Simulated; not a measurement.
# Charge state 0 of N_Al in AlN (F-43m)

Wanted: the geometry of N_Al at charge 0 in AlN (F-43m), and the states that it brings. We take a cell of 54 host atoms with 1 Al taken out and 1 N put in.

Calculated with an electronic-structure code; plane-wave PAW DFT, r2SCAN; relaxation and single points of a defect supercell.

## 1. Starting point

The cell holds 54 atoms: 26 Al and 28 N. Cell: a = 9.269 Å, b = 9.269 Å, c = 9.269 Å, α = 60.0°, β = 60.0°, γ = 60.0°. It derives from AlN (space group F-43m). Nearest the centre at fractional (0.333, 0.667, 0.667): N35 at 0.00 Å, N34 at 1.89 Å, N30 at 1.89 Å, N18 at 1.89 Å, N36 at 1.89 Å, Al23 at 3.09 Å, Al31 at 3.09 Å, Al5 at 3.09 Å.

Structure file:

```xyz
54
Lattice="0.0000 6.5542 6.5542 6.5542 0.0000 6.5542 6.5542 6.5542 0.0000" Properties=species:S:1:pos:R:3 pbc="T T T"
Al    0.0000    0.0000    0.0000
N     1.0924    1.0924    1.0924
Al    2.1847    2.1847    0.0000
N     3.2771    3.2771    1.0924
Al    4.3695    4.3695    0.0000
N     5.4618    5.4618    1.0924
Al    2.1847    0.0000    2.1847
N     3.2771    1.0924    3.2771
Al    4.3695    2.1847    2.1847
N     5.4618    3.2771    3.2771
Al    6.5542    4.3695    2.1847
N     7.6466    5.4618    3.2771
Al    4.3695    0.0000    4.3695
N     5.4618    1.0924    5.4618
Al    6.5542    2.1847    4.3695
N     7.6466    3.2771    5.4618
Al    8.7389    4.3695    4.3695
N     9.8313    5.4618    5.4618
Al    0.0000    2.1847    2.1847
N     1.0924    3.2771    3.2771
Al    2.1847    4.3695    2.1847
N     3.2771    5.4618    3.2771
Al    4.3695    6.5542    2.1847
N     5.4618    7.6466    3.2771
Al    2.1847    2.1847    4.3695
N     3.2771    3.2771    5.4618
Al    4.3695    4.3695    4.3695
N     5.4618    5.4618    5.4618
Al    6.5542    6.5542    4.3695
N     7.6466    7.6466    5.4618
Al    4.3695    2.1847    6.5542
N     5.4618    3.2771    7.6466
Al    6.5542    4.3695    6.5542
N     7.6466    5.4618    7.6466
N     8.7389    6.5542    6.5542
N     9.8313    7.6466    7.6466
Al    0.0000    4.3695    4.3695
N     1.0924    5.4618    5.4618
Al    2.1847    6.5542    4.3695
N     3.2771    7.6466    5.4618
Al    4.3695    8.7389    4.3695
N     5.4618    9.8313    5.4618
Al    2.1847    4.3695    6.5542
N     3.2771    5.4618    7.6466
Al    4.3695    6.5542    6.5542
N     5.4618    7.6466    7.6466
Al    6.5542    8.7389    6.5542
N     7.6466    9.8313    7.6466
Al    4.3695    4.3695    8.7389
N     5.4618    5.4618    9.8313
Al    6.5542    6.5542    8.7389
N     7.6466    7.6466    9.8313
Al    8.7389    8.7389    8.7389
N     9.8313    9.8313    9.8313
```

The host's dielectric constants go in as inputs: 4.64 for the electrons alone, 8.51 with the ions, computed on the host (DFPT, PBEsol, on the r2SCAN cell), and a cell off the functional's own equilibrium shifts the ionic part.

The cell's shortest repeat is 9.3 Å.

## 2. Relaxing the atoms, r2SCAN

Each atom starts 0.05 Å or so off its site in a random direction: a symmetric start keeps its symmetry, and would miss off-centre moves and Jahn–Teller distortions. Forces are taken at one point at (¼, ¼, ¼).

File q0.relax/input.yaml:

```yaml
crystal:
  lattice:
    - [0.0, 2.18472995, 2.18472995]
    - [2.18472995, 0.0, 2.18472995]
    - [2.18472995, 2.18472995, 0.0]
  atoms:
    - { symbol: Al, position: [0.0, 0.0, 0.0] }
    - { symbol: "N", position: [0.25, 0.25, 0.25] }
  supercell: [3, 3, 3]
  defects: [{ substitution: { at: 34, symbol: "N" } }]
basis:
  ecutwfc: 500
  xc_grid: 2
hamiltonian:
  xc: r2scan
  pseudopotentials: { kind: paw, paw: { folder: soft_1 } }
kpoints:
  mp_grid: { grid: [1, 1, 1], shift: [0.25, 0.25, 0.25] }
scf:
  occupations: { method: fixed }
  max_iter: 60
output:
  forces: true
  charged_corrections: { epsilon: 4.64, static_epsilon: 8.51 }
relax:
  f_tol: 0.02
  max_steps: 80
  random_displacement: { amplitude: 0.05, seed: 2583 }
checkpoint:
  write: "../q0.relax.run"
  compress: false
  write_wavefunctions: true
  write_every: 100000
```

Run with:

```bash
$ dft run input.yaml --threads 4 --pin off --max-ram 7536MiB --backend cpu --events-out ev --progress --plain --runs-dir out
```

Numbers of over 12 decimals in the logs are rounded to 6 here.

Output:

```text
[... repeated set-up lines and file paths are left out, and long positions are rounded to six places ...]
Engine: dft, aarch64-unknown-linux-gnu
Pseudopotentials: kind: paw
Pseudopotential: Al, paw, valence charge 3, recommended cutoff 500 eV (meta_gga), soft_1/Al.paw
Pseudopotential: N, paw, valence charge 5, recommended cutoff 500 eV (meta_gga), soft_1/N.paw
Functional definition: r2SCAN
  parameter k0 = 0.174
  parameter k1 = 0.065
  parameter a1 = 4.9479
  exchange = r2scan_x(k0 = k0, k1 = k1, a1 = a1)
  correlation = r2scan_c
Crystal: 54 atoms, lattice volume = 563.102 Å³
Basis set: ecut = 500 eV, 14331 PW (Γ), exchange–correlation on 144×144×144 points (8 copies of the dense FFT grid, shifted against one another)
Bands: 163, of which v1, the nominal top of the filled ones, is band 109 counted from 1 (108 counted from 0)
Symmetry: 1 space group operations
k-points: 1
Non-local potential: Al, projectors of the file, l = 0: 2, l = 1: 2, l = 2: 1
Non-local potential: N, projectors of the file, l = 0: 2, l = 1: 2, l = 2: 1
PAW form: soft (Blöchl's): semilocal exchange-correlation on the pseudo side does not see the compensation charge
PAW frozen core: Al, regenerated for the run's functional (the file was generated under x = pbe(κ = 0.804, μ = 0.219515), c = pbe(β = 0.066725))
PAW frozen core: N, regenerated for the run's functional (the file was generated under x = pbe(κ = 0.804, μ = 0.219515), c = pbe(β = 0.066725))
PAW one-centre angular grid: Al, 302 points (default); XC on 160 Gauss nodes
PAW one-centre angular grid: N, 302 points (default); XC on 160 Gauss nodes
Initial density: superposition of atomic densities (chi_scale 0.1, normalization cell, long waves kept (reshape's long-wave potential 0.31 eV rms))
Initial wavefunctions: pseudopotential atomic-orbital guess
Functional: x = r2scan, c = r2scan; τ floored in thin density (d = 2e-4 eV/Å³)
SCF iter   1: F=—  HF=-24931.441543 eV  |F-HF|=—  |Δ(HF+E_count)|=         —  Δρ=1.43e-1  dr2=1.53e2  dr2_τ=1.58e1  ethr=3.10e-3  ⟨swp⟩=5.0  Hψ=537  notcnv=0  defer=50
preconditioner: auto → Resta (q_TF=auto, 2.329 Å⁻¹)  ε∞=3.3  [insulator: Δε(μ)=1.948 eV  Ē_g=15.090 eV  n_scr=112 (ndim 8)  ℏωp=23.1 eV  f_vac=0.000  ε∞_Penn≈3.3]
SCF iter   2: F=—  HF=-24896.520021 eV  |F-HF|=—  |Δ(HF+E_count)|=    3.49e1  Δρ=6.25e-2  dr2=1.65e1  dr2_τ=5.09e0  ethr=3.10e-3  ⟨swp⟩=4.0  Hψ=337  notcnv=0  defer=51
SCF iter   3: F=—  HF=-24897.955343 eV  |F-HF|=—  |Δ(HF+E_count)|=    1.44e0  Δρ=3.50e-2  dr2=6.58e0  dr2_τ=9.38e-1  ethr=3.10e-3  ⟨swp⟩=3.0  Hψ=290  notcnv=0  defer=50
SCF iter   4: F=—  HF=-24897.810092 eV  |F-HF|=—  |Δ(HF+E_count)|=   1.45e-1  Δρ=1.70e-2  dr2=1.21e0  dr2_τ=1.62e-1  ethr=3.02e-3  ⟨swp⟩=3.0  Hψ=285  notcnv=0  defer=52
SCF iter   5: F=—  HF=-24897.806024 eV  |F-HF|=—  |Δ(HF+E_count)|=   4.07e-3  Δρ=2.41e-3  dr2=2.44e-2  dr2_τ=2.19e-3  ethr=5.54e-4  ⟨swp⟩=2.0  Hψ=201  notcnv=0  defer=51
SCF iter   6: F=—  HF=-24897.813238 eV  |F-HF|=—  |Δ(HF+E_count)|=   7.21e-3  Δρ=7.13e-4  dr2=2.81e-3  dr2_τ=3.68e-4  ethr=1.12e-5  ⟨swp⟩=3.0  Hψ=202  notcnv=0  defer=52
SCF iter   7: F=—  HF=-24897.813209 eV  |F-HF|=—  |Δ(HF+E_count)|=   2.94e-5  Δρ=2.79e-4  dr2=4.60e-4  dr2_τ=4.65e-5  ethr=1.29e-6  ⟨swp⟩=2.0  Hψ=245  notcnv=0  defer=52
SCF iter   8: F=—  HF=-24897.813226 eV  |F-HF|=—  |Δ(HF+E_count)|=   1.70e-5  Δρ=1.02e-4  dr2=6.40e-5  dr2_τ=8.64e-6  ethr=2.11e-7  ⟨swp⟩=2.0  Hψ=225  notcnv=0  defer=52
SCF iter   9: F=-24897.813217 eV  HF=-24897.813219 eV  |F-HF|=2.38e-6  |Δ(HF+E_count)|=   6.42e-6  Δρ=3.38e-5  dr2=5.73e-6  dr2_τ=6.41e-7  ethr=4.59e-9  ⟨swp⟩=4.0  Hψ=429  notcnv=0
SCF 1 converged in 9 iterations: F = -24897.813217 eV  dr2 = 5.73e-6
  greatest PAW one-centre occupation: 0.905 electrons in one spin orbital (limit 2), on the N atom at site 34 (counted from 0), in its partial waves of l = 0
relax step   1: F+E_penalty+E_count = -24897.81321684 eV  Δ(F+E_penalty+E_count) = +0.000e0 eV  max|allowed force component| = 1.996e0 eV/Å  Δτ_max = 0.0000 Å  (9 SCF iters, dr2 threshold 1.00e-5 eV, accepted)
[... the SCF cycles and remarks between the steps are left out from here to the last step ...]
relax step   2: F+E_penalty+E_count = -24898.89090005 eV  Δ(F+E_penalty+E_count) = -1.078e0 eV  max|allowed force component| = 1.092e0 eV/Å  Δτ_max = 0.0516 Å  (7 SCF iters, dr2 threshold 1.00e-4 eV, accepted)
relax step   3: F+E_penalty+E_count = -24899.40241574 eV  Δ(F+E_penalty+E_count) = -5.115e-1 eV  max|allowed force component| = 7.669e-1 eV/Å  Δτ_max = 0.2000 Å  (8 SCF iters, dr2 threshold 7.45e-5 eV, accepted)
relax step   4: F+E_penalty+E_count = -24899.61469934 eV  Δ(F+E_penalty+E_count) = -2.123e-1 eV  max|allowed force component| = 1.231e0 eV/Å  Δτ_max = 0.1693 Å  (7 SCF iters, dr2 threshold 1.00e-4 eV, accepted)
relax step   5: F+E_penalty+E_count = -24899.61315863 eV  Δ(F+E_penalty+E_count) = +1.541e-3 eV  max|allowed force component| = 9.907e-1 eV/Å  Δτ_max = 0.1309 Å  (7 SCF iters, dr2 threshold 1.00e-4 eV, rejected (line search))
relax step   6: F+E_penalty+E_count = -24899.68853006 eV  Δ(F+E_penalty+E_count) = -7.383e-2 eV  max|allowed force component| = 2.134e-1 eV/Å  Δτ_max = 0.0637 Å  (9 SCF iters, accepted)
relax step   7: F+E_penalty+E_count = -24899.70096545 eV  Δ(F+E_penalty+E_count) = -1.244e-2 eV  max|allowed force component| = 1.158e-1 eV/Å  Δτ_max = 0.0492 Å  (7 SCF iters, dr2 threshold 2.85e-6 eV, accepted)
relax step   8: F+E_penalty+E_count = -24899.70644290 eV  Δ(F+E_penalty+E_count) = -5.477e-3 eV  max|allowed force component| = 1.585e-1 eV/Å  Δτ_max = 0.0338 Å  (7 SCF iters, dr2 threshold 8.39e-7 eV, accepted)
relax step   9: F+E_penalty+E_count = -24899.72176142 eV  Δ(F+E_penalty+E_count) = -1.532e-2 eV  max|allowed force component| = 3.684e-1 eV/Å  Δτ_max = 0.0625 Å  (7 SCF iters, dr2 threshold 7.41e-6 eV, accepted)
relax step  10: F+E_penalty+E_count = -24899.84986636 eV  Δ(F+E_penalty+E_count) = -1.281e-1 eV  max|allowed force component| = 8.767e-1 eV/Å  Δτ_max = 0.2000 Å  (8 SCF iters, dr2 threshold 1.00e-4 eV, accepted)
relax step  11: F+E_penalty+E_count = -24899.70278483 eV  Δ(F+E_penalty+E_count) = +1.471e-1 eV  max|allowed force component| = 1.540e0 eV/Å  Δτ_max = 0.1963 Å  (7 SCF iters, dr2 threshold 1.00e-4 eV, rejected (line search))
relax step  12: F+E_penalty+E_count = -24899.92902473 eV  Δ(F+E_penalty+E_count) = -7.916e-2 eV  max|allowed force component| = 1.921e-1 eV/Å  Δτ_max = 0.0982 Å  (10 SCF iters, accepted)
relax step  13: F+E_penalty+E_count = -24899.93642586 eV  Δ(F+E_penalty+E_count) = -7.401e-3 eV  max|allowed force component| = 2.967e-2 eV/Å  Δτ_max = 0.0158 Å  (7 SCF iters, dr2 threshold 2.31e-6 eV, accepted)
SCF iter   1: F=—  HF=-24899.937088 eV  |F-HF|=—  |Δ(HF+E_count)|=         —  Δρ=2.32e-4  dr2=3.55e-4  dr2_τ=5.11e-4  ethr=4.46e-6  ⟨swp⟩=4.0  Hψ=324  notcnv=0  defer=52
SCF iter   2: F=—  HF=-24899.937028 eV  |F-HF|=—  |Δ(HF+E_count)|=   6.02e-5  Δρ=1.26e-4  dr2=8.16e-5  dr2_τ=9.21e-6  ethr=1.63e-7  ⟨swp⟩=2.0  Hψ=280  notcnv=0  defer=45
SCF iter   3: F=—  HF=-24899.936784 eV  |F-HF|=—  |Δ(HF+E_count)|=   2.44e-4  Δρ=7.10e-5  dr2=2.88e-5  dr2_τ=3.23e-6  ethr=3.74e-8  ⟨swp⟩=2.0  Hψ=227  notcnv=0  defer=45
SCF iter   4: F=—  HF=-24899.936782 eV  |F-HF|=—  |Δ(HF+E_count)|=   2.12e-6  Δρ=3.78e-5  dr2=1.16e-5  dr2_τ=1.37e-6  ethr=1.32e-8  ⟨swp⟩=2.0  Hψ=227  notcnv=0  defer=45
SCF iter   5: F=—  HF=-24899.936781 eV  |F-HF|=—  |Δ(HF+E_count)|=   1.32e-6  Δρ=1.06e-5  dr2=5.69e-7  dr2_τ=2.87e-8  ethr=5.32e-9  ⟨swp⟩=2.0  Hψ=200  notcnv=0  defer=45
SCF iter   6: F=-24899.936781 eV  HF=-24899.936781 eV  |F-HF|=2.24e-8  |Δ(HF+E_count)|=   6.21e-8  Δρ=2.81e-6  dr2=4.93e-8  dr2_τ=6.68e-9  ethr=4.59e-11  ⟨swp⟩=3.0  Hψ=506  notcnv=0
SCF 14 converged in 6 iterations: F = -24899.936781 eV  dr2 = 4.93e-8
relax step  14: F+E_penalty+E_count = -24899.93678073 eV  Δ(F+E_penalty+E_count) = -3.549e-4 eV  max|allowed force component| = 9.688e-3 eV/Å  Δτ_max = 0.0026 Å  (6 SCF iters, accepted)
NSCF: frozen V_eff on 1 k-points
the band table was solved once a step of the walk had ended and its energy, with any forces and stress, was formed, with the checks that follow a solve (927 applications of the Hamiltonian). They found nothing against the state; [...]
iter 1 solved again at ethr=2.27e-11 eV; its pass at ethr=3.10e-3 eV (dr2=4.95e-8 eV) is discarded
SCF iter   1: F=—  HF=-24899.936781 eV  |F-HF|=—  |Δ(HF+E_count)|=         —  Δρ=2.81e-6  dr2=4.93e-8  dr2_τ=6.68e-9  ethr=2.27e-11  ⟨swp⟩=1.0  Hψ=455  notcnv=0
SCF iter   2: F=-24899.936781 eV  HF=-24899.936781 eV  |F-HF|=2.89e-9  |Δ(HF+E_count)|=   1.44e-9  Δρ=1.38e-6  dr2=1.28e-8  dr2_τ=1.92e-9  ethr=2.26e-11  ⟨swp⟩=4.0  Hψ=386  notcnv=0
SCF 15 converged in 2 iterations: F = -24899.936781 eV  dr2 = 1.28e-8
NSCF: frozen V_eff on 1 k-points
the band table was solved once a step of the walk had ended and its energy, with any forces and stress, was formed, with the checks that follow a solve (653 applications of the Hamiltonian). They found nothing against the state; [...]
SCF converged after 2 iterations
Free energy (F): -24899.936781 eV
Harris-Foulkes:  -24899.936781 eV  (|F-HF|=2.89e-9)
Internal energy: -24899.936781 eV  (E = F + TS)
E sigma→0 (E₀):  -24899.936781 eV
Fermi energy:    7.656349 eV
--- Per-component energies (eV) ---
  E_band       = 263.038099
  E_kinetic    = 4354.970560
  E_local      = -5950.057371  (includes V_loc(G=0)·N_el)
  E_nonlocal   = 1206.248729
  E_hartree    = 2191.571682
  E_xc         = -2616.002329
  E_vxc        = -3224.695502  (∫ρ·V_xc dr)
  E_paw        = -15987.941324  (= ΣΔE_a)
  E_vpaw       = -680.121246  (= ΣTr[D̂ρ^β])
  E_aug_tail   = -0.000152  (compensation charges beyond the density's cutoff)
  E_vtau       = 173.550147  (kinetic-family band-sum trace: ∫τ·v_τ [+ j·A + Jᵃ·Aᵃ] dr)
  E_ewald      = -8096.335951
  E_core_change = -2.390625  (= ΣΔE_core)
  E_smearing   = -0.000000  (= −TS)
  E_closure    = 0.000000  (closes the sum)
  Σ components = -24899.936781   (vs F -24899.936781, Δ=0.00e0)
--- Forces (eV/Å), atoms counted from 1 ---
  atom   1  Al     0.00101463     0.00029290    -0.00133539
  atom   2  N      0.00008432     0.00023044     0.00116391
  [... 2 atoms left out ...]
  atom   5  Al    -0.00119083    -0.00090845     0.00291424
  [... 7 atoms left out ...]
  atom  13  Al    -0.00279171     0.00278817     0.00000129
  [... 4 atoms left out ...]
  atom  18  N     -0.00357487     0.00212307     0.00095332
  [... 4 atoms left out ...]
  atom  23  Al     0.00355226    -0.00159443     0.00356582
  [... 6 atoms left out ...]
  atom  30  N     -0.00131154     0.00364420     0.00043492
  atom  31  Al     0.00092364     0.00153768    -0.00435876
  [... 2 atoms left out ...]
  atom  34  N     -0.00118914     0.00252986    -0.00420200
  atom  35  N      0.00334768    -0.00202116     0.00143241
  atom  36  N     -0.00982657    -0.00307213    -0.00822470
  [... 16 atoms left out ...]
  atom  53  Al    -0.00220077     0.00090261    -0.00006311
  [... 1 atom left out ...]
  max |Σ_I F_I| component: 1.52e-2 eV/Å
--- Band table (eV) ---
  k-point 0: bands = ["-14.0324", "-9.0062", "-8.2864", "-7.9559", [... 155 left out ...] "17.8395", "17.8999", "17.9003", "18.3524"]
--- Relaxed structure (14 steps of the walk, 12 accepted, 0 SCFs on fresh bases) ---
  F+E_penalty+E_count = -24899.93678073 eV   max|allowed force component| = 9.688e-3 eV/Å
  atoms:
    - { symbol: Al, position: [-0.001410, -0.000150, 0.000441] }
    - { symbol: N, position: [0.082585, 0.082958, 0.083552] }
    [... 2 atoms left out ...]
    - { symbol: Al, position: [-0.001718, -0.000211, 0.666120] }
    [... 7 atoms left out ...]
    - { symbol: Al, position: [-0.001725, 0.665552, 0.000378] }
    [... 4 atoms left out ...]
    - { symbol: N, position: [0.061227, 0.759488, 0.760070] }
    [... 4 atoms left out ...]
    - { symbol: Al, position: [0.326526, 0.012757, 0.660050] }
    [... 6 atoms left out ...]
    - { symbol: N, position: [0.426482, 0.394323, 0.760018] }
    - { symbol: Al, position: [0.326529, 0.659490, 0.013358] }
    [... 2 atoms left out ...]
    - { symbol: N, position: [0.426541, 0.759496, 0.394751] }
    - { symbol: N, position: [0.351115, 0.684070, 0.684623] }
    - { symbol: N, position: [0.407636, 0.740642, 0.741172] }
    [... 16 atoms left out ...]
    - { symbol: Al, position: [0.679855, 0.659481, 0.660041] }
    [... 1 atom left out ...]
```

Elapsed: 1.7 min, on 4 threads of Arm Neoverse V2, shared host; peak memory 1.1 GiB; 6.4 min of CPU time.

Step by step:

```
step  energy less that of the first step (eV)  largest force component (eV/Å)
   1                                   0.0000                          1.9961
   2                                  -1.0777                          1.0917
   3                                  -1.5892                          0.7669
   4                                  -1.8015                          1.2311
   5                                  -1.7999                          0.9907
   6                                  -1.8753                          0.2134
   7                                  -1.8877                          0.1158
   8                                  -1.8932                          0.1585
   9                                  -1.9085                          0.3684
  10                                  -2.0366                          0.8767
  11                                  -1.8896                          1.5398
  12                                  -2.1158                          0.1921
  13                                  -2.1232                          0.0297
  14                                  -2.1236                          0.0097
```

Relaxation steps 5, 11 were tried and not accepted.

The atoms that moved most (Å, from the sites as typed, ahead of the random displacement, the mean shift of all atoms taken out):

```
atom      dx      dy      dz  length
 N35   0.234   0.234   0.234   0.405
 N36  -0.117  -0.118  -0.117   0.204
 N34  -0.080  -0.080   0.130   0.172
 N18   0.130  -0.080  -0.080   0.172
 N30  -0.079   0.129  -0.079   0.171
Al53  -0.089   0.042   0.042   0.107
Al31   0.042   0.042  -0.089   0.107
Al23   0.042  -0.089   0.042   0.107
```

The largest force component ends at 0.0097 eV/Å, within the tolerance of 0.02 eV/Å. The energy fell by 2.12 eV, counted from the randomly displaced start.

Neighbours of N35 at the end:

```
atom  distance (Å)
 N36         1.284
 N30         2.219
 N34         2.220
 N18         2.220
Al23         2.837
Al31         2.838
Al53         2.838
Al47         3.127
Al25         3.127
Al21         3.127
 Al5         3.127
Al51         3.127
Al13         3.127
```

Among the atoms that came to bonding distance: N36–N35 1.28 Å (from 1.89).

(Continued in part 2 of 2.)

[Logs are printed without paths, hosts, clocks, repeated set-up lines and the standing remarks that a program may print on its own settings, such as how far it seeks lower states.]

[Hosts, paths, dates, database ids (printed as entryN), source tags and the programs' standing remarks are cut or masked in the printed files.]

[A defect's name tells the site on which it was built; relaxed atoms can leave that site.]

[For some hosts the program warned that the k-mesh of the response run may be too coarse for force constants and the static dielectric constant; such warnings are not shown here.]
